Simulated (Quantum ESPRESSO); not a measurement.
# SnO2 (Cassiterite): band edges against volume, part 2 of 3

How do the gap and the masses of SnO2 (Cassiterite) follow its volume? The cell was relaxed beforehand at this level; its volume lies 1.7 % over that of the starting entry.

Quantum ESPRESSO 7.5; DFT PBEsol, scalar-relativistic, plane waves, GBRV ultrasoft pseudopotentials.

So far, gap (eV): step 4 (band edges, V/V0 = 1) 0.971; step 6 (cell volume -2.0 %) 1.18; step 8 (cell volume +2.0 %) 0.777.

**9. Cell, V/V0 = 0.96**

The cell differs from the one that the last finished run ended in (a 4.799 → 4.695 Å, b 4.799 → 4.695 Å, c 3.220 → 3.167 Å).

Input file relax.in:

```
 &control
    calculation='vc-relax',
    prefix='x',
    outdir='./tmp',
    pseudo_dir='./pseudo',
    tprnfor=.true.,
    tstress=.true.,
    forc_conv_thr=1.5d-04,
    etot_conv_thr=1.0d-06,
    nstep=40,
 /
 &system
    ibrav=0,
    nat=6,
    ntyp=2,
    ecutwfc=45.0,
    ecutrho=270.0,
    occupations='smearing',
    smearing='gaussian',
    degauss=0.001,
 /
 &electrons
    conv_thr=1.0d-10,
    mixing_beta=0.7,
    electron_maxstep=100,
 /
 &ions
 /
 &cell
    press_conv_thr=0.1,
    cell_dofree='shape',
 /
ATOMIC_SPECIES
 Sn    118.7100  Sn.upf
 O      15.9990  O.upf
CELL_PARAMETERS angstrom
     4.694675734    0.000000000    0.000000000
     0.000000000    4.694675734    0.000000000
     0.000000000    0.000000000    3.167413857
ATOMIC_POSITIONS crystal
 Sn     0.000000000   0.000000000   0.000000000
 Sn     0.500000000   0.500000000   0.500000000
 O      0.306190928   0.306190928   0.000000000
 O      0.193809072   0.806190928   0.500000000
 O      0.693809072   0.693809072   0.000000000
 O      0.806190928   0.193809072   0.500000000
K_POINTS automatic
 6 6 8 0 0 0
```

Command:

```
OMP_NUM_THREADS=1 mpirun -n 4 pw.x -nk 4 -in relax.in > relax.out
```

Log:

```text
[banner, memory and clock lines left out]
Program PWSCF v.7.5

     Message from routine setup:
     using ibrav=0 with symmetry is DISCOURAGED, use correct ibrav instead

     G-vector sticks info

     bravais-lattice index     =            0
     lattice parameter (alat)  =       8.8717  a.u.
     unit-cell volume          =     471.0995 (a.u.)^3
     number of atoms/cell      =            6
     number of atomic types    =            2
[...]
atom    6 type  2   force =     0.00001611   -0.00001611    0.00000000

     Total force =     0.000046     Total SCF correction =     0.000000

     Computing stress (Cartesian axis) and pressure

          total   stress  (Ry/bohr**3)                   (kbar)     P=       85.82
[...]
0.00000000   0.00058550   0.00000000            0.00       86.13        0.00
   0.00000000   0.00000000   0.00057926            0.00        0.00       85.21

     XML data file, charge density, pseudopotentials, collected wavefunctions
[key lines of the parts left out:]
!    total energy              =    -446.89860595 Ry
the Fermi energy is    10.9971 ev
convergence has been achieved in  12 iterations
```

The job ended after 2.1 min (4 MPI ranks of Arm Neoverse V1, shared host; peak memory 0.12 GiB; 8.5 min of CPU time).

Relaxation path:

```csv
step,energy less that of the first step (eV),largest force (eV/Å),volume (Å³)
1,0.0000,0.1455,69.81
2,-0.0036,0.0426,69.81
3,-0.0045,0.0223,69.81
4,-0.0046,0.0170,69.81
5,-0.0046,0.0015,69.81
6,-0.0046,0.0006,69.81
7,-0.0050,0.0006,69.81
```

| conventional cell, symmetrised | before | after | change |
| --- | --- | --- | --- |
| a (Å) | 4.695 | 4.680 | -0.3 % |
| b (Å) | 4.695 | 4.680 | -0.3 % |
| c (Å) | 3.167 | 3.188 | +0.6 % |
| volume (Å³/atom) | 11.63 | 11.63 | -0.0 % |

Final coordinates:

```xyz
6
Lattice="4.6795 0.0000 0.0000 0.0000 4.6795 0.0000 0.0000 0.0000 3.1880" Properties=species:S:1:pos:R:3 pbc="T T T"
Sn    0.0000    0.0000    0.0000
Sn    2.3398    2.3398    1.5940
O     1.4304    1.4304    0.0000
O     0.9094    3.7702    1.5940
O     3.2491    3.2491    0.0000
O     3.7702    0.9094    1.5940
```

The pressure is 8.58 GPa.

The cell shrank by 0.0 % in volume.

**10. Band edges, V/V0 = 0.96**

Input file bands.in:

```
 &control
  verbosity = 'high'
    calculation='bands',
    prefix='x',
    outdir='./tmp',
    pseudo_dir='./pseudo',
 /
 &system
  nbnd = 38
    ibrav=0,
    nat=6,
    ntyp=2,
    ecutwfc=45.0,
    ecutrho=270.0,
    occupations='smearing',
    smearing='gaussian',
    degauss=0.001,
 /
 &electrons
  diago_full_acc = .true.
  diago_thr_init = 1.0d-9
    conv_thr=1.0d-10,
    mixing_beta=0.7,
    electron_maxstep=100,
 /
  ATOMIC_SPECIES
 Sn    118.7100  Sn.upf
 O      15.9990  O.upf
CELL_PARAMETERS angstrom
     4.679529742    0.000000000    0.000000000
     0.000000000    4.679529742    0.000000000
     0.000000000    0.000000000    3.187950648
ATOMIC_POSITIONS crystal
 Sn     0.000000000   0.000000000   0.000000000
 Sn     0.500000000   0.500000000   0.500000000
 O      0.305669240   0.305669240   0.000000000
 O      0.194330760   0.805669240   0.500000000
 O      0.694330760   0.694330760   0.000000000
 O      0.805669240   0.194330760   0.500000000
K_POINTS crystal
 106
   0.000000000  0.000000000  0.000000000 1
   0.005958162  0.000000000  0.000000000 1
   0.000000000  0.005958162  0.000000000 1
   0.000000000  0.000000000  0.004059025 1
   0.004213057  0.004213057  0.000000000 1
   0.004213057 -0.004213057  0.000000000 1
   0.004213057  0.000000000  0.002870164 1
   0.004213057  0.000000000 -0.002870164 1
      [... 98 more points cut here ...]
```

Command:

```
OMP_NUM_THREADS=1 mpirun -n 4 pw.x -nk 4 -in bands.in > bands.out
```

Log:

```text
[banner, memory and clock lines left out]
Program PWSCF v.7.5

     Atomic positions and unit cell read from directory:
     ./tmp/x.save/
     Atomic positions from file used, from input discarded

     Message from routine setup:
     using ibrav=0 with symmetry is DISCOURAGED, use correct ibrav instead

     G-vector sticks info

     bravais-lattice index     =            0
     lattice parameter (alat)  =       8.8717  a.u.
     unit-cell volume          =     471.0995 (a.u.)^3
     number of atoms/cell      =            6
     number of atomic types    =            2
[...]
k = 0.0000 0.0060 0.0000 (  2425 PWs)   bands (ev):

[...]
22.2680  22.2683  22.4870  22.5069  25.2145  26.3012

          k = 0.0000 0.0000 0.0060 (  2425 PWs)   bands (ev):

[...]
22.2683  22.2683  22.4867  22.5069  25.2148  26.2994

     [... levels at further points cut ...]
          k = 0.0129-0.0129-0.0129 (  2423 PWs)   bands (ev):

[...]
5.6295   5.6559   6.5483   7.7457   7.9487   8.5429   8.5438   9.0239
     9.0322   9.8123  11.2391  15.9846  16.0517  16.0583  20.1403  20.3144
    22.2655  22.2663  22.4857  22.5062  25.2079  26.2953

     XML data file, pseudopotentials, collected wavefunctions
```

Elapsed: 29 s, on 4 MPI ranks; peak memory 0.12 GiB; 2 min of CPU time.

Principal masses from central differences at 0.008 and 0.03 1/Å; none where several bands meet, where no mass tensor could be fitted or where the gap at the point is too small for a parabola; 0.04 and 0.08 1/Å away from Γ, extrapolated to zero step, since the plane-wave count jumps with k. Band extrema:

| band | point | k1 | k2 | k3 | valleys in the zone | degeneracy | E - E_VBM (eV) | direct gap there (eV) | m1 (m_e) | m2 (m_e) | m3 (m_e) | DOS mass of one valley (m_e) | conductivity mass (m_e) | non-parabolicity (1/eV) |
| --- | --- | --- | --- | --- | --- | --- | --- | --- | --- | --- | --- | --- | --- | --- |
| conduction | Γ | 0 | 0 | 0 | 1 | 1 | 1.407 | 1.407 | 0.188 | 0.213 | 0.213 | 0.204 | 0.204 | - |
| valence | Γ | 0 | 0 | 0 | 1 | 1 | 0 | 1.407 | 1.23 | 1.23 | 1.62 | 1.35 | 1.34 | - |

The gap is 1.407 eV, +436 meV against the first member of the series.

**11. Cell, V/V0 = 1.04**

The cell differs from the one that the last finished run ended in (a 4.680 → 4.822 Å, b 4.680 → 4.822 Å, c 3.188 → 3.253 Å).

relax.in, as its differences from that of step 9:

```diff
@@ -36,5 +36,5 @@
 CELL_PARAMETERS angstrom
-     4.694675734    0.000000000    0.000000000
-     0.000000000    4.694675734    0.000000000
-     0.000000000    0.000000000    3.167413857
+     4.821619881    0.000000000    0.000000000
+     0.000000000    4.821619881    0.000000000
+     0.000000000    0.000000000    3.253060805
 ATOMIC_POSITIONS crystal
```

Command:

```
OMP_NUM_THREADS=1 mpirun -n 4 pw.x -nk 4 -in relax.in > relax.out
```

Log:

```text
[banner, memory and clock lines left out]
Program PWSCF v.7.5

     Message from routine setup:
     using ibrav=0 with symmetry is DISCOURAGED, use correct ibrav instead

     G-vector sticks info

     bravais-lattice index     =            0
     lattice parameter (alat)  =       9.1115  a.u.
     unit-cell volume          =     510.3578 (a.u.)^3
     number of atoms/cell      =            6
     number of atomic types    =            2
[...]
atom    6 type  2   force =    -0.00001192    0.00001192    0.00000000

     Total force =     0.000034     Total SCF correction =     0.000000

     Computing stress (Cartesian axis) and pressure

          total   stress  (Ry/bohr**3)                   (kbar)     P=      -68.97
[...]
0.00000000  -0.00047078   0.00000000            0.00      -69.25        0.00
   0.00000000   0.00000000  -0.00046506            0.00        0.00      -68.41

     XML data file, charge density, pseudopotentials, collected wavefunctions
[key lines of the parts left out:]
!    total energy              =    -446.90309377 Ry
the Fermi energy is     8.8215 ev
convergence has been achieved in  12 iterations
```

Run time: 2.2 min. Hardware: 4 MPI ranks; peak memory 0.12 GiB.

The pressure is -6.90 GPa.

**12. Band edges, V/V0 = 1.04**

Input file bands.in:

```
 &control
  verbosity = 'high'
    calculation='bands',
    prefix='x',
    outdir='./tmp',
    pseudo_dir='./pseudo',
 /
 &system
  nbnd = 38
    ibrav=0,
    nat=6,
    ntyp=2,
    ecutwfc=45.0,
    ecutrho=270.0,
    occupations='smearing',
    smearing='gaussian',
    degauss=0.001,
 /
 &electrons
  diago_full_acc = .true.
  diago_thr_init = 1.0d-9
    conv_thr=1.0d-10,
    mixing_beta=0.7,
    electron_maxstep=100,
 /
  ATOMIC_SPECIES
 Sn    118.7100  Sn.upf
 O      15.9990  O.upf
CELL_PARAMETERS angstrom
     4.839244309    0.000000000    0.000000000
     0.000000000    4.839244309    0.000000000
     0.000000000    0.000000000    3.229408793
ATOMIC_POSITIONS crystal
 Sn     0.000000000   0.000000000   0.000000000
 Sn     0.500000000   0.500000000   0.500000000
 O      0.307015074   0.307015074   0.000000000
 O      0.192984926   0.807015074   0.500000000
 O      0.692984926   0.692984926   0.000000000
 O      0.807015074   0.192984926   0.500000000
K_POINTS crystal
 106
   0.000000000  0.000000000  0.000000000 1
   0.006161517  0.000000000  0.000000000 1
   0.000000000  0.006161517  0.000000000 1
   0.000000000  0.000000000  0.004111811 1
   0.004356851  0.004356851  0.000000000 1
   0.004356851 -0.004356851  0.000000000 1
   0.004356851  0.000000000  0.002907489 1
   0.004356851  0.000000000 -0.002907489 1
      [... 98 more points cut here ...]
```

Command:

```
OMP_NUM_THREADS=1 mpirun -n 4 pw.x -nk 4 -in bands.in > bands.out
```

Log:

```text
[banner, memory and clock lines left out]
Program PWSCF v.7.5

     Atomic positions and unit cell read from directory:
     ./tmp/x.save/
     Atomic positions from file used, from input discarded

     Message from routine setup:
     using ibrav=0 with symmetry is DISCOURAGED, use correct ibrav instead

     G-vector sticks info

     bravais-lattice index     =            0
     lattice parameter (alat)  =       9.1115  a.u.
     unit-cell volume          =     510.3578 (a.u.)^3
     number of atoms/cell      =            6
     number of atomic types    =            2
[...]
k = 0.0000 0.0061 0.0000 (  2617 PWs)   bands (ev):

[...]
19.9083  19.9087  20.6431  20.6643  22.9307  25.1462

          k = 0.0000 0.0000 0.0061 (  2617 PWs)   bands (ev):

[...]
19.9086  19.9086  20.6428  20.6644  22.9310  25.1436

     [... levels at further points cut ...]
          k = 0.0133-0.0133-0.0133 (  2617 PWs)   bands (ev):

[...]
4.6440   4.8041   5.6639   6.5666   6.6002   7.3452   7.3460   7.8598
     7.8711   8.6103   9.2318  14.1970  14.5666  14.5673  18.5462  18.7065
    19.9064  19.9079  20.6426  20.6639  22.9248  25.1363

     XML data file, pseudopotentials, collected wavefunctions
```

The job ended after 31 s (4 MPI ranks; peak memory 0.12 GiB).

Principal masses from central differences at 0.008 and 0.03 1/Å; none where several bands meet, where no mass tensor could be fitted or where the gap at the point is too small for a parabola; 0.04 and 0.08 1/Å away from Γ, extrapolated to zero step, since the plane-wave count jumps with k. Band extrema:

```csv
band,point,k1,k2,k3,valleys in the zone,degeneracy,E - E_VBM (eV),direct gap there (eV),m1 (m_e),m2 (m_e),m3 (m_e),DOS mass of one valley (m_e),conductivity mass (m_e),non-parabolicity (1/eV)
conduction,Γ,0,0,0,1,1,0.5979,0.5979,0.154,0.163,0.163,0.16,0.16,-
valence,Γ,0,0,0,1,1,0,0.5979,1.29,1.29,1.89,1.47,1.45,-
```

The gap is 0.598 eV, -373 meV against the first member of the series.

**13. Cell, V/V0 = 0.94**

The cell differs from the one that the last finished run ended in (a 4.839 → 4.662 Å, b 4.839 → 4.662 Å, c 3.229 → 3.145 Å).

relax.in, as its differences from that of step 11:

```diff
@@ -36,5 +36,5 @@
 CELL_PARAMETERS angstrom
-     4.821619881    0.000000000    0.000000000
-     0.000000000    4.821619881    0.000000000
-     0.000000000    0.000000000    3.253060805
+     4.661844760    0.000000000    0.000000000
+     0.000000000    4.661844760    0.000000000
+     0.000000000    0.000000000    3.145263385
 ATOMIC_POSITIONS crystal
```

Command:

```
OMP_NUM_THREADS=1 mpirun -n 4 pw.x -nk 4 -in relax.in > relax.out
```

Log:

```text
[banner, memory and clock lines left out]
Program PWSCF v.7.5

     Message from routine setup:
     using ibrav=0 with symmetry is DISCOURAGED, use correct ibrav instead

     G-vector sticks info

     bravais-lattice index     =            0
     lattice parameter (alat)  =       8.8096  a.u.
     unit-cell volume          =     461.2849 (a.u.)^3
     number of atoms/cell      =            6
     number of atomic types    =            2
[...]
atom    6 type  2   force =     0.00000856   -0.00000856    0.00000000

     Total force =     0.000024     Total SCF correction =     0.000000

     Computing stress (Cartesian axis) and pressure

          total   stress  (Ry/bohr**3)                   (kbar)     P=      138.13
[...]
0.00000000   0.00094219   0.00000000            0.00      138.60        0.00
   0.00000000   0.00000000   0.00093256            0.00        0.00      137.18

     XML data file, charge density, pseudopotentials, collected wavefunctions
[key lines of the parts left out:]
!    total energy              =    -446.89007214 Ry
the Fermi energy is    11.4927 ev
convergence has been achieved in  12 iterations
```

The job ended after 2.1 min (4 MPI ranks; peak memory 0.12 GiB).

The pressure is 13.81 GPa.

**14. Band edges, V/V0 = 0.94**

Input file bands.in:

```
 &control
  verbosity = 'high'
    calculation='bands',
    prefix='x',
    outdir='./tmp',
    pseudo_dir='./pseudo',
 /
 &system
  nbnd = 38
    ibrav=0,
    nat=6,
    ntyp=2,
    ecutwfc=45.0,
    ecutrho=270.0,
    occupations='smearing',
    smearing='gaussian',
    degauss=0.001,
 /
 &electrons
  diago_full_acc = .true.
  diago_thr_init = 1.0d-9
    conv_thr=1.0d-10,
    mixing_beta=0.7,
    electron_maxstep=100,
 /
  ATOMIC_SPECIES
 Sn    118.7100  Sn.upf
 O      15.9990  O.upf
CELL_PARAMETERS angstrom
     4.639275765    0.000000000    0.000000000
     0.000000000    4.639275765    0.000000000
     0.000000000    0.000000000    3.175939767
ATOMIC_POSITIONS crystal
 Sn     0.000000000   0.000000000   0.000000000
 Sn     0.500000000   0.500000000   0.500000000
 O      0.305517604   0.305517604   0.000000000
 O      0.194482396   0.805517604   0.500000000
 O      0.694482396   0.694482396   0.000000000
 O      0.805517604   0.194482396   0.500000000
K_POINTS crystal
 106
   0.000000000  0.000000000  0.000000000 1
   0.005906909  0.000000000  0.000000000 1
   0.000000000  0.005906909  0.000000000 1
   0.000000000  0.000000000  0.004043732 1
   0.004176816  0.004176816  0.000000000 1
   0.004176816 -0.004176816  0.000000000 1
   0.004176816  0.000000000  0.002859350 1
   0.004176816  0.000000000 -0.002859350 1
      [... 98 more points cut here ...]
```

Command:

```
OMP_NUM_THREADS=1 mpirun -n 4 pw.x -nk 4 -in bands.in > bands.out
```

Log:

```text
[banner, memory and clock lines left out]
Program PWSCF v.7.5

     Atomic positions and unit cell read from directory:
     ./tmp/x.save/
     Atomic positions from file used, from input discarded

     Message from routine setup:
     using ibrav=0 with symmetry is DISCOURAGED, use correct ibrav instead

     G-vector sticks info

     bravais-lattice index     =            0
     lattice parameter (alat)  =       8.8096  a.u.
     unit-cell volume          =     461.2849 (a.u.)^3
     number of atoms/cell      =            6
     number of atomic types    =            2
[...]
k = 0.0000 0.0059 0.0000 (  2401 PWs)   bands (ev):

[...]
22.9043  22.9047  23.0074  23.0209  25.8554  26.6244

          k = 0.0000 0.0000 0.0059 (  2401 PWs)   bands (ev):

[...]
22.9047  22.9047  23.0074  23.0207  25.8557  26.6227

     [... levels at further points cut ...]
          k = 0.0129-0.0129-0.0129 (  2399 PWs)   bands (ev):

[...]
5.9024   5.9056   6.7943   8.0561   8.3202   8.8764   8.8772   9.3424
     9.3502  10.1403  11.8062  16.4412  16.4606  16.4879  20.5884  20.7718
    22.9014  22.9025  23.0070  23.0195  25.8487  26.6193

     XML data file, pseudopotentials, collected wavefunctions
```

The job ended after 30 s (4 MPI ranks; peak memory 0.12 GiB).

Principal masses from central differences at 0.008 and 0.03 1/Å; none where several bands meet, where no mass tensor could be fitted or where the gap at the point is too small for a parabola; 0.04 and 0.08 1/Å away from Γ, extrapolated to zero step, since the plane-wave count jumps with k. Band extrema:

```csv
band,point,k1,k2,k3,valleys in the zone,degeneracy,E - E_VBM (eV),direct gap there (eV),m1 (m_e),m2 (m_e),m3 (m_e),DOS mass of one valley (m_e),conductivity mass (m_e),non-parabolicity (1/eV)
conduction,Γ,0,0,0,1,1,1.647,1.647,0.198,0.226,0.226,0.216,0.216,-
valence,Γ,0,0,0,1,1,0,1.647,1.22,1.22,1.57,1.32,1.31,-
```

The gap is 1.647 eV, +676 meV against the first member of the series.

**15. Cell, V/V0 = 1.06**

The cell differs from the one that the last finished run ended in (a 4.639 → 4.852 Å, b 4.639 → 4.852 Å, c 3.176 → 3.274 Å).

relax.in, as its differences from that of step 13:

```diff
@@ -36,5 +36,5 @@
 CELL_PARAMETERS angstrom
-     4.661844760    0.000000000    0.000000000
-     0.000000000    4.661844760    0.000000000
-     0.000000000    0.000000000    3.145263385
+     4.852331664    0.000000000    0.000000000
+     0.000000000    4.852331664    0.000000000
+     0.000000000    0.000000000    3.273781497
 ATOMIC_POSITIONS crystal
```

Command:

```
OMP_NUM_THREADS=1 mpirun -n 4 pw.x -nk 4 -in relax.in > relax.out
```

Log:

```text
[banner, memory and clock lines left out]
Program PWSCF v.7.5

     Message from routine setup:
     using ibrav=0 with symmetry is DISCOURAGED, use correct ibrav instead

     G-vector sticks info

     bravais-lattice index     =            0
     lattice parameter (alat)  =       9.1696  a.u.
     unit-cell volume          =     520.1723 (a.u.)^3
     number of atoms/cell      =            6
     number of atomic types    =            2
[...]
atom    6 type  2   force =    -0.00001165    0.00001165    0.00000000

     Total force =     0.000033     Total SCF correction =     0.000000

     Computing stress (Cartesian axis) and pressure

          total   stress  (Ry/bohr**3)                   (kbar)     P=      -96.36
[...]
0.00000000  -0.00065781   0.00000000            0.00      -96.77        0.00
   0.00000000   0.00000000  -0.00064960            0.00        0.00      -95.56

     XML data file, charge density, pseudopotentials, collected wavefunctions
[key lines of the parts left out:]
!    total energy              =    -446.89846346 Ry
the Fermi energy is     8.4782 ev
convergence has been achieved in  13 iterations
```

The job ended after 2.6 min (4 MPI ranks; peak memory 0.13 GiB).

The pressure is -9.64 GPa.

[end of part 2 of 3]

[Launcher and loader lines and one remark on files are left out of these logs.]

[Logs are printed without paths, hosts, clocks, repeated set-up lines and the standing remarks that a program may print on its own settings, such as how far it seeks lower states.]

[Hosts, paths, dates, database ids (printed as entryN), source tags and the programs' standing remarks are cut or masked in the printed files.]
